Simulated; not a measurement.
# Magnetic state of EuOF from several starts, part 2 of 2

A self-consistent run ends on one state, which hangs on the start. Several orders of EuOF are therefore started and their energies compared.

Plane-wave spin-polarised DFT; first run at PBE with U = 7.8 eV on Eu f; each input names its own settings.

So far. Step 2 (Start 1: ferro ++): The run ends ferromagnetic, with moments up to 5.87 μB. Step 3 (Run 2 (antiferro +−)): The run ends antiferromagnetic, with moments up to 5.87 μB, 0.238 meV an atom below the first run in free energy.

In doubt: couplings from runs with rigid moments are approximate, which bears on exchange couplings and what follows from them.

### Step 4. Order 3, typed as antiferro q=(0,0,1/2) +−−+

Level of this step: PBE with U = 7.8 eV on Eu f; plane-wave spin-polarised DFT, collinear, default PAW files, self-consistent single point.

Wavevectors q are in fractions of the reciprocal vectors of the first cell as typed.

This order needs a doubled cell of 12 atoms.

input.yaml reads:

```yaml
crystal:
  lattice:
    - [1.9540003544, 1.1281426306, 6.4211844154]
    - [-1.9540003544, 1.1281426306, 6.4211844154]
    - [0.0, -4.5125705224, 12.8423688308]
  atoms:
    - { symbol: Eu, position: [0.24257237, 0.24257237, 0.121286185], spin: 7.0 }
    - { symbol: Eu, position: [0.24257237, 0.24257237, 0.621286185], spin: -7.0 }
    - { symbol: Eu, position: [0.75742763, 0.75742763, 0.378713815], spin: -7.0 }
    - { symbol: Eu, position: [0.75742763, 0.75742763, 0.878713815], spin: 7.0 }
    - { symbol: O, position: [0.1226381, 0.1226381, 0.06131905] }
    - { symbol: O, position: [0.1226381, 0.1226381, 0.56131905] }
    - { symbol: O, position: [0.8773619, 0.8773619, 0.43868095] }
    - { symbol: O, position: [0.8773619, 0.8773619, 0.93868095] }
    - { symbol: F, position: [0.62938226, 0.62938226, 0.31469113] }
    - { symbol: F, position: [0.62938226, 0.62938226, 0.81469113] }
    - { symbol: F, position: [0.37061774, 0.37061774, 0.18530887] }
    - { symbol: F, position: [0.37061774, 0.37061774, 0.68530887] }
magnetization:
  spin_polarized: true
kpoints:
  mp_grid: { grid: [8, 8, 4] }
hamiltonian:
  xc: pbe
  hubbard:
    sites: [{ species: Eu, l: f, u_eff: 7.8 }]
    projectors: ortho-atomic
scf:
  occupations: { method: fermi_dirac, width: 0.05 }
  lower_state_search: "off"
checkpoint:
  write: ground.run
  compress: false
  write_wavefunctions: false
  write_every: 100000
```

On the command line:

```sh
dft run input.yaml --threads 4 --pin off --max-ram 8192MiB --backend cpu --events-out ev --progress --plain --runs-dir out
```

Numbers of over 12 decimals in the logs are rounded to 6 here.

The program printed:

```text
[...]
Crystal: 12 atoms, lattice volume = 169.858 Å³
Basis set: ecut = 420 eV, 3353 PW (Γ)
Bands: 89, of which v1, the nominal top of the filled ones, is band 60 counted from 1 (59 counted from 0)
Symmetry: 4 space group operations
[...]
k-points: 78 of 256
[...]
Starting moments: Σ|m| = 28 μB on 4 of 12 sites
[...]
Free energy (F): -40584.648181 eV
[...]
Internal energy: -40584.648181 eV  (E = F + TS)
E sigma→0 (E₀):  -40584.648181 eV
Fermi energy:    11.021179 eV
[...]
Occupation matrices written to <dir>
[key lines of the parts left out:]
SCF converged after 21 iterations
Magnetization: 0.0000 μB (60.0000 up, 60.0000 down)
```

Wall time 34 s (4 threads of Arm Neoverse V2, shared host); peak memory 2.1 GiB; 2.2 min of CPU time.

Site moment by atom:

| atom | site moment (μB) |
| --- | --- |
| Eu1 | 5.87 |
| Eu2 | -5.87 |
| Eu3 | -5.87 |
| Eu4 | 5.87 |
| O5 | -0.03 |
| O6 | 0.03 |
| O7 | 0.03 |
| O8 | -0.03 |
| F9 | 0.00 |
| F10 | 0.00 |
| F11 | 0.00 |
| F12 | 0.00 |

The run ends antiferromagnetic, with moments up to 5.87 μB, 0.251 meV an atom below the first run in free energy.

### Step 5. Start 4: antiferro q=(0,1/2,1/2) +−+−

The density is converged from the given moments; the state reached depends on that start.

This order needs a doubled cell of 12 atoms.

This run holds the same structure in another cell (b 6.806 → 13.612 Å, c 13.612 → 13.039 Å, α 33.4 → 16.7°, β 33.4 → 29.3°).

input.yaml, the sections that differ from step 4:

```yaml
crystal:
  lattice:
    - [1.9540003544, 1.1281426306, 6.4211844154]
    - [-3.9080007088, 2.2562852612, 12.8423688308]
    - [-1.9540003544, -1.1281426306, 12.8423688308]
  atoms:
    - { symbol: Eu, position: [0.24257237, 0.0, 0.24257237], spin: 7.0 }
    - { symbol: Eu, position: [0.24257237, 0.5, 0.24257237], spin: -7.0 }
    - { symbol: Eu, position: [0.75742763, 0.0, 0.75742763], spin: 7.0 }
    - { symbol: Eu, position: [0.75742763, 0.5, 0.75742763], spin: -7.0 }
    - { symbol: O, position: [0.1226381, 0.0, 0.1226381] }
    - { symbol: O, position: [0.1226381, 0.5, 0.1226381] }
    - { symbol: O, position: [0.8773619, 0.0, 0.8773619] }
    - { symbol: O, position: [0.8773619, 0.5, 0.8773619] }
    - { symbol: F, position: [0.62938226, 0.0, 0.62938226] }
    - { symbol: F, position: [0.62938226, 0.5, 0.62938226] }
    - { symbol: F, position: [0.37061774, 0.0, 0.37061774] }
    - { symbol: F, position: [0.37061774, 0.5, 0.37061774] }
kpoints:
  mp_grid: { grid: [8, 4, 8] }
# magnetization, hamiltonian, scf, checkpoint: as in step 4
```

The program printed:

```text
[...]
Crystal: 12 atoms, lattice volume = 169.858 Å³
Basis set: ecut = 420 eV, 3345 PW (Γ)
Bands: 89, of which v1, the nominal top of the filled ones, is band 60 counted from 1 (59 counted from 0)
Symmetry: 4 space group operations
[...]
k-points: 86 of 256
[...]
Starting moments: Σ|m| = 28 μB on 4 of 12 sites
[...]
Free energy (F): -40584.648538 eV
[...]
Internal energy: -40584.648538 eV  (E = F + TS)
E sigma→0 (E₀):  -40584.648538 eV
Fermi energy:    11.020796 eV
[...]
Occupation matrices written to <dir>
[key lines of the parts left out:]
SCF converged after 19 iterations
Magnetization: 0.0000 μB (60.0000 up, 60.0000 down)
```

Elapsed: 35 s, on 4 threads; peak memory 2.4 GiB; 2.3 min of CPU time.

The run ends antiferromagnetic, with moments up to 5.87 μB, 0.281 meV an atom below the first run in free energy.

### Step 6. Start 5: antiferro q=(1/2,1/2,1/2) +−+−

This order needs a doubled cell of 12 atoms.

This run holds the same structure in another cell (a 6.806 → 13.612 Å, b 13.612 → 13.039 Å, α 16.7 → 17.2°, β 29.3 → 16.7°, γ 33.4 → 16.7°).

input.yaml, the sections that differ from step 5:

```yaml
crystal:
  lattice:
    - [3.9080007088, 2.2562852612, 12.8423688308]
    - [0.0, 2.2562852612, 12.8423688308]
    - [1.9540003544, -1.1281426306, 12.8423688308]
  atoms:
    - { symbol: Eu, position: [0.878713815, 0.24257237, 0.24257237], spin: 7.0 }
    - { symbol: Eu, position: [0.378713815, 0.24257237, 0.24257237], spin: -7.0 }
    - { symbol: Eu, position: [0.621286185, 0.75742763, 0.75742763], spin: 7.0 }
    - { symbol: Eu, position: [0.121286185, 0.75742763, 0.75742763], spin: -7.0 }
    - { symbol: O, position: [0.93868095, 0.1226381, 0.1226381] }
    - { symbol: O, position: [0.43868095, 0.1226381, 0.1226381] }
    - { symbol: O, position: [0.56131905, 0.8773619, 0.8773619] }
    - { symbol: O, position: [0.06131905, 0.8773619, 0.8773619] }
    - { symbol: F, position: [0.68530887, 0.62938226, 0.62938226] }
    - { symbol: F, position: [0.18530887, 0.62938226, 0.62938226] }
    - { symbol: F, position: [0.81469113, 0.37061774, 0.37061774] }
    - { symbol: F, position: [0.31469113, 0.37061774, 0.37061774] }
kpoints:
  mp_grid: { grid: [4, 8, 8] }
# magnetization, hamiltonian, scf, checkpoint: as in step 5
```

The program printed:

```text
[...]
Crystal: 12 atoms, lattice volume = 169.858 Å³
Basis set: ecut = 420 eV, 3367 PW (Γ)
Bands: 89, of which v1, the nominal top of the filled ones, is band 60 counted from 1 (59 counted from 0)
Symmetry: 12 space group operations
[...]
k-points: 35 of 256
[...]
Starting moments: Σ|m| = 28 μB on 4 of 12 sites
[...]
Free energy (F): -40584.645463 eV
[...]
Internal energy: -40584.645463 eV  (E = F + TS)
E sigma→0 (E₀):  -40584.645463 eV
Fermi energy:    11.027626 eV
[...]
Occupation matrices written to <dir>
[key lines of the parts left out:]
SCF converged after 22 iterations
Magnetization: 0.0000 μB (60.0000 up, 60.0000 down)
```

Elapsed: 18 s, on 4 threads; peak memory 1.7 GiB; 68 s of CPU time.

The run ends antiferromagnetic, with moments up to 5.87 μB.

### Step 7. Energies of the orders

Lowest of the starts tried; no proof of the ground state. Ranking, by row:

| typed order | final state | order kept | energy over the lowest (meV an atom) | energy (meV a magnetic atom) | largest moment (μB) | net moment (μB a cell) | atoms |
| --- | --- | --- | --- | --- | --- | --- | --- |
| antiferro q=(0,1/2,1/2) +-+- | antiferromagnetic | yes | 0 | 0 | 5.872 | 0 | 12 |
| antiferro q=(0,0,1/2) +--+ | antiferromagnetic | yes | 0.03 | 0.089 | 5.872 | 0 | 12 |
| antiferro +- | antiferromagnetic | yes | 0.043 | 0.128 | 5.871 | 0 | 6 |
| antiferro q=(1/2,1/2,1/2) +-+- | antiferromagnetic | yes | 0.256 | 0.769 | 5.871 | 0 | 12 |
| ferro ++ | ferromagnetic | yes | 0.281 | 0.843 | 5.871 | 12 | 6 |

### Step 8. Against a Heisenberg model

Couplings from a run on the lowest state (rigid moments), the nearest shells, then any above a tenth of the largest J:

| pair | distance (Å) | mean J (meV) | range within the shell (meV) |
| --- | --- | --- | --- |
| Eu–Eu | 3.69 | -0.164 | 0 |
| Eu–Eu | 3.91 | -0.0814 | 0 |
| Eu–Eu | 4.16 | -0.0204 | 0 |
| Eu–Eu | 5.38 | -0.00476 | 0 |
| Eu–Eu | 5.71 | -0.00161 | 0 |
| Eu–Eu | 6.65 | 5.8e-4 | 0 |
| Eu–Eu | 6.77 | -5.7e-4 | 0 |
| Eu–Eu | 6.81 | -2.8e-4 | 0 |

With E = −Σ J e·e over ordered pairs, summed pair by pair out to 10.26 Å, the orders cost (meV a magnetic atom):

| typed order | self-consistent | from the couplings |
| --- | --- | --- |
| antiferro q=(0,1/2,1/2) +-+- | 0.0 | 0.0 |
| antiferro q=(0,0,1/2) +--+ | 0.1 | 0.3 |
| antiferro +- | 0.1 | 0.3 |
| antiferro q=(1/2,1/2,1/2) +-+- | 0.8 | 1.3 |
| ferro ++ | 0.8 | 1.4 |

### Step 9. What came out

| Item | Value |
| --- | --- |
| lowest state found | antiferromagnetic (typed antiferro q=(0,1/2,1/2) +−+−) |
| largest site moment in that state | 5.87 μB |
| net moment a cell in that state | 0 μB |
| next state | antiferromagnetic, 0.0893 meV a magnetic atom higher |

In words: Of the runs that finished, the antiferromagnetic state from the start «antiferro q=(0,1/2,1/2) +−+−» lies lowest, with moments up to 5.87 μB, 0.089 meV a magnetic atom below the next, another antiferromagnetic state. The two lowest states lie so close that the mesh, the functional or spin–orbit coupling could swap them. The moments on Eu change by no more than 1 % between the orders, so they keep their size. A coupling run on the lowest state with moments reads a negative rotation (-0.030 meV a cell at q = (0.25, 0.00, -0.25) of its cell, a point of a coarse mesh), so another order, collinear or not, may lie lower; for orders in the ranking the self-consistent energies outweigh this reading. The couplings rank the orders otherwise than the self-consistent runs; why was not tested.

What this leaves open: Only 5 distinct end states were reached, which is no proof of the ground state: further patterns and wavevectors are not in the ranking. The cell is a computed entry of a database, at its computed volume; whether it is the phase that this substance takes at low temperature was not checked, so the results belong to this structure alone. The program's own search for lower states was off in the run that this rests on. Open f shells have many stationary orbital fillings and no spin–orbit coupling acts here, so the state need not be the lowest and spin-only moments miss the orbital part.

[Logs and program files are shortened in this print: banners, set-up blocks, solver, clock and traceback lines can be left out without a mark of their own.]

[Logs are printed without paths, hosts, clocks, repeated set-up lines and the standing remarks that a program may print on its own settings, such as how far it seeks lower states.]

[Hosts, paths, dates, database ids (printed as entryN), source tags and the programs' standing remarks are cut or masked in the printed files.]

[Where a cell is said to come from a database of computed structures, the database is the Materials Project.]
